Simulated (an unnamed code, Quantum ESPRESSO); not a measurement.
## CsCaF3: heat capacity C_V against temperature, fitted and tested on a withheld row

System: CsCaF3, 1 Cs, 1 Ca and 3 F in the cell, space group Pm-3m. Cell as run: a = 4.405, b = 4.405, c = 4.405 Å, angles 90.0, 90.0, 90.0°, 5 atoms.

Method: DFT LDA, scalar-relativistic, plane waves, GBRV ultrasoft pseudopotentials (Quantum ESPRESSO 7.5). Settings shared by all rows: cutoff 45 Ry, 4×4×4 k-mesh, fixed occupations, 2×2×2 q-mesh, acoustic sum rule “simple”, DOS mesh 10×10×10. QE GBRV and the unnamed code, PAW differ by 1.4 cm⁻¹ in the root mean square and by 3.3 cm⁻¹ at most, 0.7 % of the highest mode compared (acoustic modes at Γ left out; ph.x's values are those before the sum rule); the two use different potentials, and the cell was not relaxed for the second set. These are harmonic frequencies at zero temperature: anharmonic shifts and linewidths and thermal expansion are left out. Spin-orbit coupling is left out, which can matter for the heavy elements here. The q mesh stands for a supercell only 8.8 Å across, so branches between the solved wavevectors are rough. The structure comes from a database and need not be the phase that is stable at ambient conditions.

Harmonic thermodynamic functions per atom, summed over the density of states scaled to three modes an atom; melting is ignored.

The table, with one value held back:

```tsv
temperature (K)	heat capacity C_V (J/mol-atom/K)
0	0.00
50	7.83
100	14.62
200	20.50
300	22.64
400	23.57
500	24.04
600	24.30
700	?
800	24.58
900	24.65
1000	24.71
```

**Question.** What heat capacity C_V should the row at temperature = 700 K hold? Fit a suitable law to the other rows.

**Law.** At high temperature the harmonic heat capacity approaches 3R as C_V = 3R (1 − Θ²/20T² + b/T⁴), a parabola in 1/T², with Θ the second-moment Debye temperature. Only rows above 0.85 × 3R are used. In symbols, C_V = c0 + c1 w + c2 w², w = 10⁴/T², with heat capacity C_V in J/mol-atom/K.

**Fit.** Least squares on 7 rows gives c0 = 24.9396, c1 = -23.5505 and c2 = 25.7223.

```tsv
temperature (K)	w	computed	fit	computed − fit
300	0.11111	22.64	22.640	0.000
400	0.0625	23.57	23.568	0.002
500	0.04	24.04	24.039	0.001
600	0.027778	24.30	24.305	-0.005
800	0.015625	24.58	24.578	0.002
900	0.012346	24.65	24.653	-0.003
1000	0.01	24.71	24.707	0.003
```

The intercept, 24.94, stands against 3R = 24.94 J/(mol K). From the linear term, Θ = √(−20 × 10⁴ c1 / c0) = 435 K.

**Prediction.** At temperature = 700 K, w = 0.020408, so the law predicts 24.470 J/mol-atom/K. The computed value is 24.47 J/mol-atom/K, within one unit of its last digit of the prediction. The row lies between fitted rows, so this is an interpolation. The miss is of the size of the rounding of the printed values.

Measured cost of this study's runs, whether or not they are used above (LDA, CsCaF3, 5 atoms, k-mesh 4×4×4, cutoff 45 Ry), on shared hosts:

| program | run | q-mesh | hardware | wall time |
| --- | --- | --- | --- | --- |
| Quantum ESPRESSO's pw.x | SCF | – | 8 MPI ranks of Arm Neoverse V1 | 5.6 s |
| Quantum ESPRESSO's ph.x | phonons by linear response | 2×2×2 | 8 MPI ranks of Arm Neoverse V1 | 12 min |
| Quantum ESPRESSO's matdyn.x | phonon density of states | 2×2×2 | 1 thread of Arm Neoverse V1 | 7.9 s |

Each time is that of one step. Some steps read the files of earlier runs, which need not all be listed here.

[Host names and launcher messages were left out of these logs when they were recorded.]

[Logs are printed without paths, hosts, clocks, repeated set-up lines and the standing remarks that a program may print on its own settings, such as how far it seeks lower states.]

[Hosts, paths, dates, database ids (printed as entryN), source tags and the programs' standing remarks are cut or masked in the printed files.]
